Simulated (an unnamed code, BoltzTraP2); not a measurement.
## Strain and the band edges of NaCl

What does a small strain do to the gap and valleys of NaCl? The cell was relaxed beforehand at this level; its volume lies 4.6 % under that of the starting entry.

Method: DFT PBEsol, scalar-relativistic, plane waves, PAW, in the unnamed code.

## (1) The starting structure

It takes space group Pm-3m (No. 221, cubic). Conventional cell: a = 3.447 Å, b = 3.447 Å, c = 3.447 Å, α = 90.00°, β = 90.00°, γ = 90.00°. Na has 8 Cl at 2.99 Å nearest. Cl has 8 Na at 2.99 Å nearest. Farther neighbours and most contacts between anions are not listed.

## (2) Tighter thresholds

The runs that follow take small differences, which need a base closer to rest than an ordinary relaxation gives.

The input, input.yaml:

```yaml
crystal:
  lattice:
    - [3.4471502297, 0.0, 0.0]
    - [0.0, 3.4471502297, 0.0]
    - [0.0, 0.0, 3.4471502297]
  atoms:
    - { symbol: Na, position: [0.0, 0.0, 0.0] }
    - { symbol: Cl, position: [0.5, 0.5, 0.5] }
kpoints:
  mp_grid: { grid: [6, 6, 6] }
hamiltonian:
  xc: pbesol
scf:
  occupations: { method: fixed }
output:
  forces: true
  stress: true
  eigenvalues: true
relax:
  adjacent_minimum: "off"
  f_tol: 0.001
  max_steps: 60
  cell: { stress_tol: 0.01 }
```

On the command line:

```console
$ dft run input.yaml --threads 2 --pin off --max-ram 5120MiB --backend cpu --events-out ev --progress --plain --runs-dir out
```

Numbers of over 12 decimals in the logs are rounded to 6 here.

Log:

```text
Engine: dft, aarch64-unknown-linux-gnu
Pseudopotentials: kind: paw
Pseudopotential: Na, paw, valence charge 9, recommended cutoff 420 eV (normal), Na.paw
Pseudopotential: Cl, paw, valence charge 7, recommended cutoff 420 eV (normal), Cl.paw
Functional definition: PBEsol
  exchange = pbesol_x
  correlation = pbesol_c
Crystal: 2 atoms, lattice volume = 40.962 Å³
[...]
--- Relaxed structure (1 steps of the walk, 1 accepted, 1 SCFs on fresh bases) ---
  F+E_penalty+E_count = -2540.01686021 eV   max|allowed force component| = 5.989e-29 eV/Å   (the final SCF, on the basis selected at the relaxed cell)
  cell:  # Å, volume = 40.9620 Å³
    - [3.4471502297, 0.0, 0.0]
    - [0.0, 3.4471502297, 0.0]
    - [0.0, 0.0, 3.4471502297]
  atoms:
    - { symbol: Na, position: [0.0, 0.0, 0.0] }
    - { symbol: Cl, position: [0.500000, 0.500000, 0.500000] }
[key lines of the parts left out:]
SCF converged after 7 iterations
Free energy (F): -2540.016860 eV
Fermi energy:    2.718308 eV
P = ⅓ Tr σ = -0.0003 GPa (-0.003 kbar)
```

Elapsed: 0.79 s, on 2 threads of Arm Neoverse V2, shared host; peak memory 0.27 GiB.

Little changed from the start: no atom moved by 0.005 Å and no cell edge by 0.1 %.

A gap read on the k-mesh alone can miss the band edges.

This step gave:

```yaml
free_energy: -2540.0169 eV
pressure: -3.16e-4 GPa
energy_per_atom: -1270.0084 eV
volume_per_atom: 20.48 Å³
vbm_k: 0, -0.5, -0.5
cbm_k: 0, 0, 0
gap_on_the_ground_state_mesh: 3.994 eV
direct_gap_on_the_ground_state_mesh: 4.535 eV
```

## (3) Curvature at the band edges

Central differences along 13 directions give the curvature at each extremum. Two step lengths are used, which the caption names.

input.yaml, the sections that differ from step 2:

```yaml
scf:
  occupations: { method: gaussian, width: 0.01 }
  n_extra_bands: 8
output:
  eigenvalues: true
  eigenstates:
    kpoints:
      - [0.0, 0.0, 0.0]
      - [0.004389048, 0.0, 0.0]
      - [0.0, 0.004389048, 0.0]
      - [0.0, 0.0, 0.004389048]
      - [0.003103526, 0.003103526, 0.0]
      - [0.003103526, -0.003103526, 0.0]
      - [0.003103526, 0.0, 0.003103526]
      - [0.003103526, 0.0, -0.003103526]
      [... 98 more points cut here ...]
checkpoint:
  read: start.run
  write: ck
  compress: false
  write_wavefunctions: false
  write_every: 100000
# crystal, kpoints, hamiltonian: as in step 2
# relax: removed
```

Log:

```text
Warning: checkpoint.read: basis.xc_grid differs: saved 2, current 1 (points along each axis for each point of the dense box; where the key is left out runs that use forces, runs that use the stress, dielectric runs by a finite field, finite-displacement phonons, runs of phonons.displacement_patterns under a GGA or a meta-GGA, phonons by method: dfpt, dielectric runs by the response, runs on support functions, runs on [...]
[...]
--- Band table (eV; the first three rows and the last of 20) ---
  k-point 0: bands = [... 4 lower, -10.8223, 2.1776, 2.1776, 2.1776, 6.7127, 11.0042, 11.0042, 18.3574, ... 4 higher]
  k-point 1: bands = [... 4 lower, -10.7255, 1.3056, 2.2388, 2.2388, 7.4674, 11.3121, 11.6382, 16.5365, ... 4 higher]
  k-point 2: bands = [... 4 lower, -10.5196, 0.0296, 2.3665, 2.3665, 8.7378, 12.0722, 12.1702, 15.0105, ... 4 higher]
  k-point 19: bands = [... 4 lower, -9.7943, 0.6883, 0.6883, 0.6883, 9.6419, 9.6419, 9.6419, 14.7725, ... 4 higher]
[key lines of the parts left out:]
SCF converged after 3 iterations
Free energy (F): -2540.016874 eV
Fermi energy:    4.715508 eV
```

Wall time 1.1 s (2 threads); peak memory 0.26 GiB; 2.1 s of CPU time.

This step gave:

* gap: 3.994 eV
* least direct gap at the extrema: 4.535 eV

Principal masses from central differences at 0.008 and 0.03 1/Å; none where several bands meet, where no mass tensor could be fitted or where the gap at the point is too small for a parabola. Band extrema:

```
      band  point  k1    k2    k3  valleys in the zone  degeneracy  E - E_VBM (eV)  direct gap there (eV)  m1 (m_e)  m2 (m_e)  m3 (m_e)  DOS mass of one valley (m_e)  conductivity mass (m_e)  non-parabolicity (1/eV)
conduction      Γ   0     0     0                    1           1           3.994                  4.535     0.358     0.358     0.358                         0.358                    0.358                        -
   valence      M   0  -0.5  -0.5                    3           1               0                   5.39     0.494      4.23      4.23                          2.07                      1.2                        -
```

The refined gap is 3.994 eV, within a few meV of the value on the ground-state mesh.

## (4) Strained cell: uniform, +0.5 %

Uniform scaling of the cell gives the volume potentials and the stiffness against it.

The cell differs from the one that the last finished run ended in (a 3.447 → 3.464 Å, b 3.447 → 3.464 Å, c 3.447 → 3.464 Å).

The input, input.yaml:

```yaml
crystal:
  lattice:
    - [3.4643859808, 0.0, 0.0]
    - [0.0, 3.4643859808, 0.0]
    - [0.0, 0.0, 3.4643859808]
  atoms:
    - { symbol: Na, position: [0.0, 0.0, 0.0] }
    - { symbol: Cl, position: [0.5, 0.5, 0.5] }
kpoints:
  mp_grid: { grid: [6, 6, 6] }
hamiltonian:
  xc: pbesol
scf:
  occupations: { method: gaussian, width: 0.01 }
  n_extra_bands: 6
output:
  forces: true
  stress: true
  eigenvalues: true
  eigenstates:
    kpoints: [[0.0, 0.0, 0.0], [0.0, 0.5, 0.5], [0.5, 0.0, 0.5], [0.5, 0.5, 0.0]]
  write_potential: true
  volumetric_format: npy
```

Log:

```text
[...]
Crystal: 2 atoms, lattice volume = 41.579 Å³
Basis set: ecut = 420 eV, 799 PW (Γ), exchange–correlation on 48×48×48 points (8 copies of the dense FFT grid, shifted against one another)
Bands: 14, of which v1, the nominal top of the filled ones, is band 8 counted from 1 (7 counted from 0)
Symmetry: 48 space group operations
[...]
k-points: 20 of 216
[...]
k-point 0: bands = [... 4 lower, -10.9051, 2.0520, 2.0520, 2.0520, 6.5236, 10.8859, 10.8859, 18.1743, ... 2 higher]
  k-point 1: bands = [... 4 lower, -10.8120, 1.1992, 2.1120, 2.1120, 7.2722, 11.1912, 11.4911, 16.3399, ... 2 higher]
  k-point 2: bands = [... 4 lower, -10.6143, -0.0499, 2.2371, 2.2371, 8.5431, 11.8596, 12.0433, 14.8336, ... 2 higher]
  k-point 19: bands = [... 4 lower, -9.9156, 0.5984, 0.5984, 0.5984, 9.5072, 9.5072, 9.5072, 14.5161, ... 2 higher]
[key lines of the parts left out:]
SCF converged after 6 iterations
Free energy (F): -2540.016048 eV
Fermi energy:    4.551673 eV
P = ⅓ Tr σ = -0.4143 GPa (-4.143 kbar)
```

Wall time 0.53 s (2 threads); peak memory 0.26 GiB.

From the run's Fermi level; bands 1 to 8 are filled. Levels at the listed points:

```
 k1   k2   k3  band 6 (eV)  band 7 (eV)  band 8 (eV)  band 9 (eV)  band 10 (eV)  band 11 (eV)
  0    0    0         -2.5         -2.5         -2.5        1.972         6.334         6.334
  0  0.5  0.5       -4.395       -4.395       -1.972        3.425         7.755          9.11
0.5    0  0.5       -4.395       -4.395       -1.972        3.425         7.755          9.11
0.5  0.5    0       -4.395       -4.395       -1.972        3.425         7.755          9.11
```

The pressure is -0.41 GPa.

The run ends at a pressure of -0.41 GPa.

## (5) Strained cell: uniform, -0.5 %

The opposite sign, so that central differences cancel the even orders.

The cell differs from the one that the last finished run ended in (a 3.464 → 3.430 Å, b 3.464 → 3.430 Å, c 3.464 → 3.430 Å).

Changes to input.yaml since step 4:

```diff
@@ -2,5 +2,5 @@
   lattice:
-    - [3.4643859808, 0.0, 0.0]
-    - [0.0, 3.4643859808, 0.0]
-    - [0.0, 0.0, 3.4643859808]
+    - [3.4299144786, 0.0, 0.0]
+    - [0.0, 3.4299144786, 0.0]
+    - [0.0, 0.0, 3.4299144786]
   atoms:
```

Log:

```text
[...]
Crystal: 2 atoms, lattice volume = 40.351 Å³
Basis set: ecut = 420 eV, 751 PW (Γ), exchange–correlation on 48×48×48 points (8 copies of the dense FFT grid, shifted against one another)
Bands: 14, of which v1, the nominal top of the filled ones, is band 8 counted from 1 (7 counted from 0)
Symmetry: 48 space group operations
[...]
k-points: 20 of 216
[...]
k-point 0: bands = [... 4 lower, -10.7371, 2.3068, 2.3068, 2.3068, 6.9070, 11.1250, 11.1250, 18.5443, ... 2 higher]
  k-point 1: bands = [... 4 lower, -10.6365, 1.4153, 2.3692, 2.3692, 7.6678, 11.4353, 11.7882, 16.7360, ... 2 higher]
  k-point 2: bands = [... 4 lower, -10.4222, 0.1117, 2.4997, 2.4997, 8.9371, 12.2897, 12.2997, 15.1905, ... 2 higher]
  k-point 19: bands = [... 4 lower, -9.6691, 0.7809, 0.7809, 0.7809, 9.7793, 9.7793, 9.7793, 15.0331, ... 2 higher]
[key lines of the parts left out:]
SCF converged after 6 iterations
Free energy (F): -2540.016021 eV
Fermi energy:    4.884019 eV
P = ⅓ Tr σ = 0.4469 GPa (4.469 kbar)
```

Elapsed: 0.53 s, on 2 threads; peak memory 0.26 GiB; 0.93 s of CPU time.

From the run's Fermi level; bands 1 to 8 are filled. Levels at the listed points:

```
 k1   k2   k3  band 6 (eV)  band 7 (eV)  band 8 (eV)  band 9 (eV)  band 10 (eV)  band 11 (eV)
  0    0    0       -2.577       -2.577       -2.577        2.023         6.241         6.241
  0  0.5  0.5       -4.559       -4.559       -2.023        3.359          7.76         9.258
0.5    0  0.5       -4.559       -4.559       -2.023        3.359          7.76         9.258
0.5  0.5    0       -4.559       -4.559       -2.023        3.359          7.76         9.258
```

The pressure is 0.45 GPa.

The run ends at a pressure of 0.45 GPa.

## (6) Strained cell: along z, +0.5 %

A stretch along z lowers the symmetry: it can split degenerate edges and shift valleys on the z axis against those on x and y.

The cell differs from the one that the last finished run ended in (a 3.430 → 3.447 Å, b 3.430 → 3.447 Å, c 3.430 → 3.464 Å).

Changes to input.yaml since step 5:

```diff
@@ -2,5 +2,5 @@
   lattice:
-    - [3.4299144786, 0.0, 0.0]
-    - [0.0, 3.4299144786, 0.0]
-    - [0.0, 0.0, 3.4299144786]
+    - [3.4471502297, 0.0, 0.0]
+    - [0.0, 3.4471502297, 0.0]
+    - [0.0, 0.0, 3.4643859808]
   atoms:
```

Log:

```text
[...]
Crystal: 2 atoms, lattice volume = 41.167 Å³
Basis set: ecut = 420 eV, 799 PW (Γ), exchange–correlation on 48×48×48 points (8 copies of the dense FFT grid, shifted against one another)
Bands: 14, of which v1, the nominal top of the filled ones, is band 8 counted from 1 (7 counted from 0)
Symmetry: 16 space group operations
[...]
k-points: 40 of 216
[...]
k-point 0: bands = [... 4 lower, -10.8498, 2.1060, 2.1507, 2.1507, 6.6490, 10.9420, 10.9880, 18.2730, ... 2 higher]
  k-point 1: bands = [... 4 lower, -10.7560, 1.2505, 2.2099, 2.2099, 7.4064, 11.2925, 11.5525, 16.4758, ... 2 higher]
  k-point 2: bands = [... 4 lower, -10.5567, -0.0027, 2.3334, 2.3334, 8.6832, 11.9687, 12.1406, 14.9697, ... 2 higher]
  k-point 39: bands = [... 4 lower, -9.8346, 0.6526, 0.6526, 0.6702, 9.5964, 9.5973, 9.5973, 14.6865, ... 2 higher]
[key lines of the parts left out:]
SCF converged after 6 iterations
Free energy (F): -2540.016600 eV
Fermi energy:    4.665744 eV
P = ⅓ Tr σ = -0.1407 GPa (-1.407 kbar)
```

It took 0.78 s on 2 threads; peak memory 0.27 GiB; 1.4 s of CPU time.

From the run's Fermi level; bands 1 to 8 are filled. Levels at the listed points:

```
 k1   k2   k3  band 6 (eV)  band 7 (eV)  band 8 (eV)  band 9 (eV)  band 10 (eV)  band 11 (eV)
  0    0    0        -2.56       -2.515       -2.515        1.983         6.276         6.322
  0  0.5  0.5       -4.464       -4.447       -1.983         3.39         7.767         9.135
0.5    0  0.5       -4.464       -4.447       -1.983         3.39         7.767         9.135
0.5  0.5    0        -4.45        -4.45       -2.014        3.416         7.723         9.146
```

At this level the gap is 3.97 eV on the k-mesh of the self-consistent run, which can miss the band edges.

## (7) Strained cell: along z, -0.5 %

The same strain reversed: the difference of the two runs gives the linear term.

The cell differs from the one that the last finished run ended in (c 3.464 → 3.430 Å).

Changes to input.yaml since step 6:

```diff
@@ -4,3 +4,3 @@
     - [0.0, 3.4471502297, 0.0]
-    - [0.0, 0.0, 3.4643859808]
+    - [0.0, 0.0, 3.4299144786]
   atoms:
```

Log:

```text
[...]
Crystal: 2 atoms, lattice volume = 40.757 Å³
Basis set: ecut = 420 eV, 791 PW (Γ), exchange–correlation on 48×48×48 points (8 copies of the dense FFT grid, shifted against one another)
Bands: 14, of which v1, the nominal top of the filled ones, is band 8 counted from 1 (7 counted from 0)
Symmetry: 16 space group operations
[...]
k-points: 40 of 216
[...]
k-point 0: bands = [... 4 lower, -10.7939, 2.2053, 2.2053, 2.2510, 6.7767, 11.0210, 11.0683, 18.3719, ... 2 higher]
  k-point 1: bands = [... 4 lower, -10.6942, 1.3621, 2.2685, 2.2685, 7.5285, 11.3323, 11.7262, 16.5982, ... 2 higher]
  k-point 2: bands = [... 4 lower, -10.4814, 0.0627, 2.4007, 2.4007, 8.7928, 12.1775, 12.2006, 15.0519, ... 2 higher]
  k-point 39: bands = [... 4 lower, -9.7526, 0.7069, 0.7252, 0.7252, 9.6872, 9.6872, 9.6885, 14.8588, ... 2 higher]
[key lines of the parts left out:]
SCF converged after 6 iterations
Free energy (F): -2540.016595 eV
Fermi energy:    4.781768 eV
P = ⅓ Tr σ = 0.1459 GPa (1.459 kbar)
```

Elapsed: 0.74 s, on 2 threads; peak memory 0.27 GiB; 1.4 s of CPU time.

From the run's Fermi level; bands 1 to 8 are filled. Levels at the listed points:

```
 k1   k2   k3  band 6 (eV)  band 7 (eV)  band 8 (eV)  band 9 (eV)  band 10 (eV)  band 11 (eV)
  0    0    0       -2.576       -2.576       -2.531        1.995         6.239         6.287
  0  0.5  0.5       -4.521       -4.503       -2.026         3.38         7.734         9.172
0.5    0  0.5       -4.521       -4.503       -2.026         3.38         7.734         9.172
0.5  0.5    0       -4.517       -4.517       -1.995        3.355         7.778         9.206
```

The run ends at a pressure of 0.15 GPa.

## (8) Strained cell: shear along [111], +0.5 %

A shear along [111] gives the trigonal potential and C44.

The cell differs from the one that the last finished run ended in (c 3.430 → 3.447 Å, α 90.0 → 89.4°, β 90.0 → 89.4°, γ 90.0 → 89.4°).

Changes to input.yaml since step 7:

```diff
@@ -2,5 +2,5 @@
   lattice:
-    - [3.4471502297, 0.0, 0.0]
-    - [0.0, 3.4471502297, 0.0]
-    - [0.0, 0.0, 3.4299144786]
+    - [3.4471502297, 0.0172357511, 0.0172357511]
+    - [0.0172357511, 3.4471502297, 0.0172357511]
+    - [0.0172357511, 0.0172357511, 3.4471502297]
   atoms:
```

Log:

```text
[...]
Crystal: 2 atoms, lattice volume = 40.959 Å³
Basis set: ecut = 420 eV, 781 PW (Γ), exchange–correlation on 48×48×48 points (8 copies of the dense FFT grid, shifted against one another)
Bands: 14, of which v1, the nominal top of the filled ones, is band 8 counted from 1 (7 counted from 0)
Symmetry: 12 space group operations
[...]
k-points: 32 of 216
[...]
k-point 0: bands = [... 4 lower, -10.8221, 2.1633, 2.1633, 2.2070, 6.7139, 11.0058, 11.0058, 18.3151, ... 2 higher]
  k-point 1: bands = [... 4 lower, -10.7254, 1.3056, 2.2239, 2.2543, 7.4687, 11.3136, 11.6389, 16.5188, ... 2 higher]
  k-point 2: bands = [... 4 lower, -10.5194, 0.0299, 2.3505, 2.3825, 8.7390, 12.0719, 12.1711, 14.9928, ... 2 higher]
  k-point 31: bands = [... 4 lower, -9.7943, 0.6701, 0.6978, 0.6978, 9.5529, 9.6892, 9.6892, 14.7756, ... 2 higher]
[key lines of the parts left out:]
SCF converged after 7 iterations
Free energy (F): -2540.016909 eV
Fermi energy:    4.715884 eV
P = ⅓ Tr σ = 0.0075 GPa (0.075 kbar)
```

It took 0.69 s on 2 threads; peak memory 0.27 GiB.

From the run's Fermi level; bands 1 to 8 are filled. Levels at the listed points:

```
 k1   k2   k3  band 6 (eV)  band 7 (eV)  band 8 (eV)  band 9 (eV)  band 10 (eV)  band 11 (eV)
  0    0    0       -2.553       -2.553       -2.509        1.998          6.29          6.29
  0  0.5  0.5        -4.49       -4.462       -1.998        3.394         7.755         9.127
0.5    0  0.5        -4.49       -4.462       -1.998        3.394         7.755         9.127
0.5  0.5    0        -4.49       -4.462       -1.998        3.394         7.755         9.127
```

The run ends at a pressure of 0.01 GPa.

(Part 1 of 2 ends here.)

[Launcher and loader lines and one remark on files are left out of these logs.]

[Logs are printed without paths, hosts, clocks, repeated set-up lines and the standing remarks that a program may print on its own settings, such as how far it seeks lower states.]

[Hosts, paths, dates, database ids (printed as entryN), source tags and the programs' standing remarks are cut or masked in the printed files.]
